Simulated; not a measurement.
**The hydrogen interstitial H_i (bond centre, by N) in Be3N2 (P6_3/mmc) at charge −1**

Wanted: the geometry of H_i (bond centre, by N) at charge −1 in Be3N2 (P6_3/mmc), and the states that it brings. We take a cell of 120 host atoms with 1 H put in.

Program: an electronic-structure code. Level of theory: plane-wave PAW DFT, PBEsol; relaxation and single points of a defect supercell at fixed charge in a uniform background. Results are calculated unless marked as measured.

Most raw output is cut from this account.

### 1. Starting point

The cell holds 121 atoms: 72 Be, 48 N and 1 H. Cell: a = 9.829 Å, b = 9.829 Å, c = 9.710 Å, α = 90.0°, β = 90.0°, γ = 120.0°. It derives from Be3N2 (space group P6_3/mmc). Nearest the centre at fractional (0.500, 0.583, 0.539): H121 at 0.00 Å, Be94 at 0.90 Å, N112 at 0.90 Å, Be42 at 1.82 Å, Be101 at 1.82 Å, Be95 at 2.20 Å, Be6 at 2.20 Å, N54 at 2.20 Å. The cell carries charge −1.

Known beforehand: the electronic dielectric constant, (4.54, 4.54, 5.47), and the static one, (11.71, 11.71, 32.82), from a response run on this crystal (DFPT, PBEsol) at that run's own cell.

The cell's shortest repeat is 9.7 Å.

### 2. Geometry, PBEsol

Random displacements of about 0.05 Å break the site symmetry at the start, so that the relaxation can reach a distorted minimum if there is one. Forces are taken at one point at (¼, ¼, ¼). The cell holds 1 electron more than the neutral one, with a uniform background that keeps it neutral on the whole.

qm1.relax/input.yaml

```yaml
crystal:
  lattice:
    - [4.25594168, 2.45716908, 0.0]
    - [-4.25594168, 2.45716908, 0.0]
    - [0.0, 0.0, 9.71005664]
  atoms:
    - { symbol: Be, position: [0.0, 0.66666667, 0.07824696] }
    - { symbol: Be, position: [0.33333333, 0.33333333, 0.07824696] }
    - { symbol: Be, position: [0.66666667, 0.0, 0.07824696] }
    - { symbol: Be, position: [0.0, 0.33333333, 0.57824696] }
    - { symbol: Be, position: [0.33333333, 0.0, 0.57824696] }
    - { symbol: Be, position: [0.66666667, 0.66666667, 0.57824696] }
    - { symbol: Be, position: [0.0, 0.33333333, 0.92175304] }
    - { symbol: Be, position: [0.33333333, 0.0, 0.92175304] }
    - { symbol: Be, position: [0.66666667, 0.66666667, 0.92175304] }
    - { symbol: Be, position: [0.0, 0.66666667, 0.42175304] }
    - { symbol: Be, position: [0.33333333, 0.33333333, 0.42175304] }
    - { symbol: Be, position: [0.66666667, 0.0, 0.42175304] }
    - { symbol: Be, position: [0.0, 0.0, 0.25] }
    - { symbol: Be, position: [0.33333333, 0.66666667, 0.25] }
    - { symbol: Be, position: [0.66666667, 0.33333333, 0.25] }
    - { symbol: Be, position: [0.0, 0.0, 0.75] }
    - { symbol: Be, position: [0.33333333, 0.66666667, 0.75] }
    - { symbol: Be, position: [0.66666667, 0.33333333, 0.75] }
    - { symbol: "N", position: [0.0, 0.0, 0.0] }
    - { symbol: "N", position: [0.33333333, 0.66666667, 0.0] }
    - { symbol: "N", position: [0.66666667, 0.33333333, 0.0] }
    - { symbol: "N", position: [0.0, 0.0, 0.5] }
    - { symbol: "N", position: [0.33333333, 0.66666667, 0.5] }
    - { symbol: "N", position: [0.66666667, 0.33333333, 0.5] }
    - { symbol: "N", position: [0.0, 0.66666667, 0.25] }
    - { symbol: "N", position: [0.33333333, 0.33333333, 0.25] }
    - { symbol: "N", position: [0.66666667, 0.0, 0.25] }
    - { symbol: "N", position: [0.0, 0.33333333, 0.75] }
    - { symbol: "N", position: [0.33333333, 0.0, 0.75] }
    - { symbol: "N", position: [0.66666667, 0.66666667, 0.75] }
  supercell: [2, 2, 1]
  defects:
    - { interstitial: { symbol: H, position: [0.5, 0.583333, 0.539243] } }
total_charge: -1
basis:
  ecutwfc: 420
  xc_grid: 2
hamiltonian:
  xc: pbesol
kpoints:
  mp_grid: { grid: [1, 1, 1], shift: [0.25, 0.25, 0.25] }
scf:
  occupations: { method: fixed }
  max_iter: 60
output:
  forces: true
  charged_corrections:
    epsilon: [4.54, 4.54, 5.47]
    static_epsilon: [11.71, 11.71, 32.82]
relax:
  f_tol: 0.02
  max_steps: 80
  random_displacement: { amplitude: 0.05, seed: 6304 }
checkpoint:
  write: "../qm1.relax.run"
  compress: false
  write_wavefunctions: true
  write_every: 100000
```

The run is started by

```
dft run input.yaml --threads 4 --pin off --max-ram 7536MiB --backend cpu --events-out ev --progress --plain --runs-dir out
```

It took 2.8 min on 4 threads of Arm Neoverse V2, shared host; peak memory 1.7 GiB.

Step by step:

```csv
step,energy less that of the first step (eV),largest force component (eV/Å)
1,0.0000,12.6828
2,-4.4462,7.7695
3,-7.1143,3.0309
4,-8.0732,0.9663
5,-8.5188,1.7161
6,-9.3049,2.4567
7,-10.1536,1.5379
8,-10.5560,0.8622
9,-10.7645,0.3914
10,-10.8919,0.4830
11,-11.0159,0.3618
12,-11.1435,0.2467
13,-11.2836,0.3643
14,-11.5063,0.4537
15,-11.7613,0.3064
16,-11.7887,0.0982
17,-11.7903,0.0245
18,-11.7908,0.0079
```

The atoms that moved most (Å, from the sites as typed, ahead of the random displacement, the mean shift of all atoms taken out):

```csv
atom,dx,dy,dz,length
H121,-0.703,-1.216,0.879,1.657
Be35,0.267,0.161,0.082,0.323
Be6,-0.255,0.161,0.082,0.313
Be94,0.006,-0.284,0.083,0.296
Be106,0.009,0.012,0.239,0.239
Be48,0.003,0.012,0.239,0.239
Be17,0.006,0.006,0.238,0.238
Be46,0.009,0.011,-0.165,0.165
```

The largest force component ends at 0.0079 eV/Å, within the tolerance of 0.02 eV/Å. The energy fell by 11.79 eV, counted from the randomly displaced start.

Neighbours of H121 at the end:

```csv
atom,distance (Å)
Be35,1.401
Be6,1.402
Be94,1.405
N118,2.068
N30,2.070
N59,2.071
Be42,2.101
Be106,2.160
Be48,2.161
Be17,2.164
N112,2.195
N54,2.196
N23,2.198
```

### 3. Single point on the relaxed structure

Defect states can disperse in a cell of this size, so the energy is taken again at a 2×2×2 shifted mesh, on the relaxed structure. This run also reports how far each state near the gap is spread.

The sampling is now a 2×2×2 shifted mesh.

qm1.point/input.yaml

```yaml
crystal:
  checkpoint: "../qm1.relax.run"
  host: checkpoint
total_charge: -1
basis:
  ecutwfc: 420
  xc_grid: 2
hamiltonian:
  xc: pbesol
kpoints:
  mp_grid: { grid: [2, 2, 2], shift: [0.5, 0.5, 0.5] }
scf:
  occupations: { method: fermi_dirac, width: 0.01 }
  max_iter: 60
output:
  forces: true
  eigenvalues: true
  charged_corrections:
    epsilon: [4.54, 4.54, 5.47]
    static_epsilon: [11.71, 11.71, 32.82]
    defect_position: [0.5, 0.583333, 0.539243]
  eigenstates: { localisation: true }
  populations: true
  band_densities: [{ bands: [v1, v1] }, { bands: [c1, c1] }]
  write_density: true
  write_potential: true
  volumetric_format: npy
checkpoint:
  read: "../qm1.relax.run"
  write: "../qm1.point.run"
  compress: false
  write_wavefunctions: false
  write_every: 100000
```

The job ended after 1.7 min (4 threads; peak memory 4.7 GiB; 6.3 min of CPU time).

Under PBEsol at a 2×2×2 shifted mesh the largest force component on this structure is 0.03 eV/Å.

From eigenstates.tsv, first k-point; energies on the run's zero. The participation number counts the atoms that a state is spread over, of 121; bands count from 0.

```csv
spin,band,energy (eV),occupation,participation,largest share on,share
both,187,7.356,2.00,53.4,N118,0.04
both,188,7.413,2.00,62.1,N87,0.04
both,189,7.427,2.00,58.7,N58,0.03
both,190,7.458,2.00,60.3,N57,0.04
both,191,7.733,2.00,64.8,N57,0.03
both,192,8.361,2.00,12.1,H121,0.24
both,193,12.289,0.00,96.7,Be76,0.02
both,194,12.312,0.00,86.4,Be75,0.02
both,195,12.518,0.00,81.9,Be107,0.03
both,196,12.904,0.00,93.9,Be73,0.02
both,197,12.933,0.00,90.1,Be17,0.03
```

Under PBEsol at the first k-point of a 2×2×2 shifted mesh, the highest filled state is spread over 12 of 121 atoms, and the lowest empty one, 3.93 eV above it, is spread over 97 of 121 atoms.

Valence electrons by atom (Löwdin), nearest atoms first, with the excess over far atoms of the same element, which can also hold differences between inequivalent host sites (the log counts sites from 0):

```csv
atom,distance from the centre (Å),electrons,excess
Be94,0.85,0.504,-0.017
N112,1.00,6.804,-0.025
H121,1.66,1.706,-
Be101,1.83,0.519,-0.002
Be42,1.86,0.527,0.006
Be6,1.99,0.504,-0.017
Be95,2.16,0.519,-0.002
N113,2.25,6.786,-0.042
```

Smooth density of the highest filled band in the bc plane at fractional x = 0.500, through the centre, with atoms of Be and N within 0.45 Å of it.

Ten steps, logarithmic in the rise over the least value, from '_' (0.00 Å⁻³) to '@' (0.22 Å⁻³), each cell a mean:
```
..____________________________________________________..
________________________________________________________
____________________________________::--::..____________
____________________________________--====::..__________
__________..__________________......==**++--..__________
____......::::________________::==**##**==::____________
____..........______________..::==**%%##--______________
________________________________::==++++--..____________
______________________........____..--==--..____________
______________________..::----::....--==--..____________
______________________..==**##**==------::..__________..
....____________________--##@@%%++--::::..__________..::
....________________..::==####++--::....____________....
____________________::==++##**::________________________
________________..__..::======::________________________
__________________..____..::::..______________..________
__________________----..__....______________::--::______
______________..::--==--..__________________::--..______
____________..::==--::::....__________________::::______
____________..::::::__________________________......____
______________......____________________________..______
________________________________________________________
________________________________________________________
..__________________________..__________________________
```
Columns run along b (9.8 Å), rows up along c (9.7 Å). Atoms in or near the plane, at fractional coordinates: Be at (0.34, 0.08), Be at (0.17, 0.58), Be at (0.17, 0.92), Be at (0.33, 0.42), Be at (0.00, 0.25), Be at (0.00, 0.75), N at (0.00, 0.00), N at (0.00, 0.50), N at (0.33, 0.25), N at (0.17, 0.75), Be at (0.83, 0.08), Be at (0.64, 0.59), Be at (0.67, 0.92), Be at (0.83, 0.42) and more.

Smooth density of the lowest empty band in the bc plane at fractional x = 0.500, through the centre, with atoms of Be and N within 0.45 Å of it.

Values in units of 1e-2 Å⁻³, 13 rows by 16 columns, each cell a mean:
```
0.9 0.1 0.2 0.2 0.4 0.5 0.3 0.8 1.3 0.1 0.2 0.2 0.5 0.6 0.4 0.6
0.3 0.3 0.1 0.3 0.6 0.7 0.6 0.3 0.2 0.2 0.1 0.3 0.6 0.7 0.6 0.4
0.6 0.3 0.3 0.2 0.2 0.2 0.2 0.3 0.3 0.2 0.3 0.2 0.2 0.2 0.3 0.5
0.5 0.2 0.3 0.2 0.1 0.1 0.1 0.4 0.6 0.2 0.2 0.1 0.1 0.1 0.1 0.4
0.5 0.4 0.1 0.2 0.4 0.4 0.4 0.5 0.5 0.4 0.1 0.2 0.3 0.5 0.5 0.5
0.4 0.1 0.1 0.2 0.4 0.4 0.3 0.3 0.3 0.1 0.1 0.2 0.4 0.5 0.4 0.4
1.4 0.2 0.3 0.2 0.1 0.2 0.1 0.9 1.5 0.2 0.1 0.1 0.1 0.2 0.1 1.1
0.3 0.4 0.6 0.5 0.3 0.1 0.1 0.3 0.4 0.3 0.4 0.5 0.4 0.1 0.1 0.2
0.7 0.5 0.4 0.4 0.2 0.1 0.2 0.4 0.4 0.4 0.4 0.4 0.3 0.1 0.2 0.5
0.3 0.1 0.1 0.1 0.1 0.3 0.1 0.2 0.2 0.1 0.1 0.1 0.1 0.3 0.1 0.2
0.7 0.4 0.3 0.2 0.2 0.1 0.2 0.3 0.4 0.3 0.2 0.2 0.2 0.2 0.2 0.5
0.2 0.5 0.7 0.6 0.4 0.1 0.2 0.2 0.2 0.4 0.6 0.6 0.4 0.1 0.2 0.2
1.2 0.3 0.5 0.4 0.2 0.1 0.1 0.7 1.0 0.3 0.5 0.4 0.2 0.2 0.1 0.8
```
Columns run along b (9.8 Å), rows up along c (9.7 Å). Atoms in or near the plane, at fractional coordinates: Be at (0.34, 0.08), Be at (0.17, 0.58), Be at (0.17, 0.92), Be at (0.33, 0.42), Be at (0.00, 0.25), Be at (0.00, 0.75), N at (0.00, 0.00), N at (0.00, 0.50), N at (0.33, 0.25), N at (0.17, 0.75), Be at (0.83, 0.08), Be at (0.64, 0.59), Be at (0.67, 0.92), Be at (0.83, 0.42) and more.

Electrostatic potential energy in the bc plane at fractional x = 0.500, through the centre, with atoms of Be and N within 0.45 Å of it. With pseudopotentials it is smooth inside the atoms' cores, unlike the true potential.

Ten even steps from '0' (-47 eV) to '9' (12 eV), each cell a mean:
```
0387457899996103874468999971
7885115899999768851158999997
9986336899999999864368999999
8998778999998778887789999999
5787448999997325873379999986
1474005999996214740049999962
2585016999998657862269999973
6898668999999989987799999987
9997668999999999865689999999
9985126899999999742479999999
4685226899999768853589999985
0378668888896104887899888960
0489999854585003899998645861
7899999730378547999997303787
9999999853479999999998534899
8999999987899878999999878998
4689999963587435899999635885
1489999820166214899998201662
3589999830277546899998302774
7899999986799888999999867988
9999999875689999999998756899
9999999741369999999997412699
4799999841378657999998413785
0289889876786003898888767860
```
Columns run along b (9.8 Å; values clipped at the 3rd and 97th percentile), rows up along c (9.7 Å). Atoms in or near the plane, at fractional coordinates: Be at (0.34, 0.08), Be at (0.17, 0.58), Be at (0.17, 0.92), Be at (0.33, 0.42), Be at (0.00, 0.25), Be at (0.00, 0.75), N at (0.00, 0.00), N at (0.00, 0.50), N at (0.33, 0.25), N at (0.17, 0.75), Be at (0.83, 0.08), Be at (0.64, 0.59), Be at (0.67, 0.92), Be at (0.83, 0.42) and more.

### 4. A variation

The first relaxation is repeated from undisplaced atoms, with a change in its input.

qm1.try0/input.yaml

```yaml
crystal:
  lattice:
    - [4.25594168, 2.45716908, 0.0]
    - [-4.25594168, 2.45716908, 0.0]
    - [0.0, 0.0, 9.71005664]
  atoms:
    - { symbol: Be, position: [0.0, 0.66666667, 0.07824696] }
    - { symbol: Be, position: [0.33333333, 0.33333333, 0.07824696] }
    - { symbol: Be, position: [0.66666667, 0.0, 0.07824696] }
    - { symbol: Be, position: [0.0, 0.33333333, 0.57824696] }
    - { symbol: Be, position: [0.33333333, 0.0, 0.57824696] }
    - { symbol: Be, position: [0.66666667, 0.66666667, 0.57824696] }
    - { symbol: Be, position: [0.0, 0.33333333, 0.92175304] }
    - { symbol: Be, position: [0.33333333, 0.0, 0.92175304] }
    - { symbol: Be, position: [0.66666667, 0.66666667, 0.92175304] }
    - { symbol: Be, position: [0.0, 0.66666667, 0.42175304] }
    - { symbol: Be, position: [0.33333333, 0.33333333, 0.42175304] }
    - { symbol: Be, position: [0.66666667, 0.0, 0.42175304] }
    - { symbol: Be, position: [0.0, 0.0, 0.25] }
    - { symbol: Be, position: [0.33333333, 0.66666667, 0.25] }
    - { symbol: Be, position: [0.66666667, 0.33333333, 0.25] }
    - { symbol: Be, position: [0.0, 0.0, 0.75] }
    - { symbol: Be, position: [0.33333333, 0.66666667, 0.75] }
    - { symbol: Be, position: [0.66666667, 0.33333333, 0.75] }
    - { symbol: "N", position: [0.0, 0.0, 0.0] }
    - { symbol: "N", position: [0.33333333, 0.66666667, 0.0] }
    - { symbol: "N", position: [0.66666667, 0.33333333, 0.0] }
    - { symbol: "N", position: [0.0, 0.0, 0.5] }
    - { symbol: "N", position: [0.33333333, 0.66666667, 0.5] }
    - { symbol: "N", position: [0.66666667, 0.33333333, 0.5] }
    - { symbol: "N", position: [0.0, 0.66666667, 0.25] }
    - { symbol: "N", position: [0.33333333, 0.33333333, 0.25] }
    - { symbol: "N", position: [0.66666667, 0.0, 0.25] }
    - { symbol: "N", position: [0.0, 0.33333333, 0.75] }
    - { symbol: "N", position: [0.33333333, 0.0, 0.75] }
    - { symbol: "N", position: [0.66666667, 0.66666667, 0.75] }
  supercell: [2, 2, 1]
  defects:
    - { interstitial: { symbol: H, position: [0.5, 0.583333, 0.539243] } }
total_charge: -1
basis:
  ecutwfc: 420
  xc_grid: 2
hamiltonian:
  xc: pbesol
kpoints:
  mp_grid: { grid: [1, 1, 1], shift: [0.25, 0.25, 0.25] }
scf:
  occupations: { method: fermi_dirac, width: 0.01 }
  max_iter: 60
output:
  forces: true
  charged_corrections:
    epsilon: [4.54, 4.54, 5.47]
    static_epsilon: [11.71, 11.71, 32.82]
    defect_position: [0.5, 0.583333, 0.539243]
relax:
  f_tol: 0.02
  max_steps: 40
  escape_saddle: false
```

Wall time 3.1 min (4 threads); peak memory 1.6 GiB.

The change under test: symmetric start. Keys that steer the run, such as step limits, occupations and the start, can differ too, as the input shows.

Step by step:

```csv
step,energy less that of the first step (eV),largest force component (eV/Å)
1,0.0000,16.0328
2,-3.2765,8.4915
3,-5.2947,3.3721
4,-6.2570,1.9810
5,-6.7716,1.9670
6,-7.6822,2.5047
7,-8.3301,1.7942
8,-8.5855,1.2711
9,-8.7916,0.4824
10,-8.9268,0.4066
11,-9.0446,0.3986
12,-9.1657,0.3680
13,-9.3027,0.3501
14,-9.5251,0.5043
15,-9.8116,0.3182
16,-9.8525,0.1762
17,-9.8600,0.0139
18,-9.8600,0.0139
```

The atoms that moved most (Å):

```csv
atom,dx,dy,dz,length
H121,-0.704,-1.215,0.881,1.658
Be35,0.266,0.161,0.083,0.322
Be6,-0.256,0.163,0.083,0.315
Be94,0.006,-0.284,0.083,0.297
Be48,0.002,0.012,0.240,0.241
Be106,0.009,0.012,0.239,0.240
Be17,0.006,0.006,0.239,0.239
N112,0.041,0.030,-0.157,0.165
```

With the change (symmetric start) the relaxation ends 0.000 eV above the first, level with it.

From the caveats of place-levels on the PBEsol run of this state at a 2×2×2 shifted mesh, each cut to its opening words:

- charge −1: it parts from the run at its places by a charge that spreads by about 1.7 Å along one vector (1.5 Å or more is wide), by its potential at epsilon [4.54, 4.54, [...]
- charge −1: the far atoms show a dipole or second moment of the defect's charge, for which the correction takes or leaves out 0.141 eV: further moments aren't read, and [...]
- charge −1: its displacements don't fall off away from the defect: farther atoms stand 0.021 Å off the host's places

The relaxation ends 81 meV an atom lower, with a largest force component of 0.014 eV/Å.

### 5. Summary of results

```
charge                                                                 : −1
total moment                                                           : none, the run has no spin polarisation
energy gained in the first finished relaxation of this state as set up : 11.79 eV, from the start as set up
largest displacement from the places given at the start                : 1.66 Å
neighbours of H121                                                     : Be 1.40, Be 1.40, Be 1.40, N 2.07, N 2.07, N 2.07, Be 2.10 Å
highest filled state at the first k-point                              : spread over 12 of 121 atoms
lowest empty state at the first k-point                                : 3.93 eV above it, spread over 97 of 121 atoms
```

What this shows: At charge −1 the cell relaxes by 11.79 eV from its start (a figure that depends in part on that start) in its first finished relaxation; after the last one (PBEsol) atoms stand up to 1.66 Å from the places given at the start; at the first k-point the highest filled state is spread over 12 of 121 atoms and the lowest empty one lies 3.93 eV above it. place-levels (PBEsol) holds charge −1 at 0 μB, and puts (0/−1) at 1.37 eV (no change of the lowest state) above the valence top, with a gap of 3.25 eV. The energy fell by 11.791 eV from the randomly displaced start; against the sites as typed, H121 ends farthest off, by 1.66 Å, once the mean shift is taken out. H121 ends 1.66 Å from where it was put, so the defect's name tells the start alone. Against a neutral run at the same places, place-levels reads the difference in charge as wide (1.67 Å where it is widest against the cell, wide from 1.47 Å); the carrier so read can be that of either run. With the change (symmetric start) the relaxation ends 0.000 eV above the first, level with it. Limits: PBEsol makes the gap too small and tends to spread out bound carriers.

[Logs are printed without paths, hosts, clocks, repeated set-up lines and the standing remarks that a program may print on its own settings, such as how far it seeks lower states.]

[Hosts, paths, dates, database ids (printed as entryN), source tags and the programs' standing remarks are cut or masked in the printed files.]

[A defect's name tells the site on which it was built; relaxed atoms can leave that site.]

[For some hosts the program warned that the k-mesh of the response run may be too coarse for force constants and the static dielectric constant; such warnings are not shown here.]
